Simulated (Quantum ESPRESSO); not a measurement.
# InP: pressure against volume, fitted and tested on a withheld row

The database entry behind the starting cell differs from later determinations by our own check (0.1 to 0.3 % short, probably kX units), so it need not match the best structure at ambient conditions.

System: InP, 1 In and 1 P in the cell, space group F-43m. From the study “InP (F-43m): pressure coefficients of the zone-centre modes”.

Method: DFT LDA, scalar-relativistic, plane waves, PseudoDojo norm-conserving pseudopotentials (Quantum ESPRESSO 7.5). Settings shared by all rows: cutoff 77 Ry, 12×12×12 k-mesh, fixed occupations, SCF threshold 1.00e-12 Ry.

Each row is one run; the cell is scaled evenly and the fractional positions agree within 0.0002.

The table, with one value held back (times on 8 MPI ranks of Arm Neoverse V1, shared host):

```tsv
volume (Å³/atom)	pressure (GPa)	time
20.516	20.00	11 s
21.089	16.00	11 s
21.75	?	10 s
22.527	8.00	11 s
23.473	3.99	11 s
24.674	0.00	10 s
26.346	-4.00	11 s
```

Choose a law, fit it, and give the withheld pressure (volume = 21.75 Å³/atom).

**Law.** The bulk modulus is B = −dP/d ln V, and it changes with volume, so the pressure is fitted as a parabola in u = ln(V/22.527). In symbols, P = c0 + c1 u + c2 u², with pressure in GPa.

**Fit.** Least squares on 6 rows gives c0 = 8.0772, c1 = -108.038 and c2 = 199.509.

```tsv
volume (Å³/atom)	u	computed	fit	computed − fit
20.516	-0.09351	20.00	19.924	0.076
21.089	-0.065963	16.00	16.072	-0.072
22.527	0	8.00	8.077	-0.077
23.473	0.041136	3.99	3.971	0.019
24.674	0.091035	0.00	-0.105	0.105
26.346	0.1566	-4.00	-3.949	-0.051
```

At V = 22.527, where u = 0, the slope gives B = −dP/d ln V = 108 GPa. The fit crosses zero pressure at u = 0.0896, V = 24.64 Å³/atom.

**Prediction.** At volume = 21.75 Å³/atom, u = -0.035101, so the law predicts 12.115 GPa. The computed value is 12.00 GPa, 0.115 below the prediction (1.0 % of it). The row lies between fitted rows, so this is an interpolation. The miss is 1.6 times the rms residual of the fit, 0.072.

[Host names and launcher messages were left out of these logs when they were recorded.]

[Logs are printed without paths, hosts, clocks, repeated set-up lines and the standing remarks that a program may print on its own settings, such as how far it seeks lower states.]

[Hosts, paths, dates, database ids (printed as entryN), source tags and the programs' standing remarks are cut or masked in the printed files.]
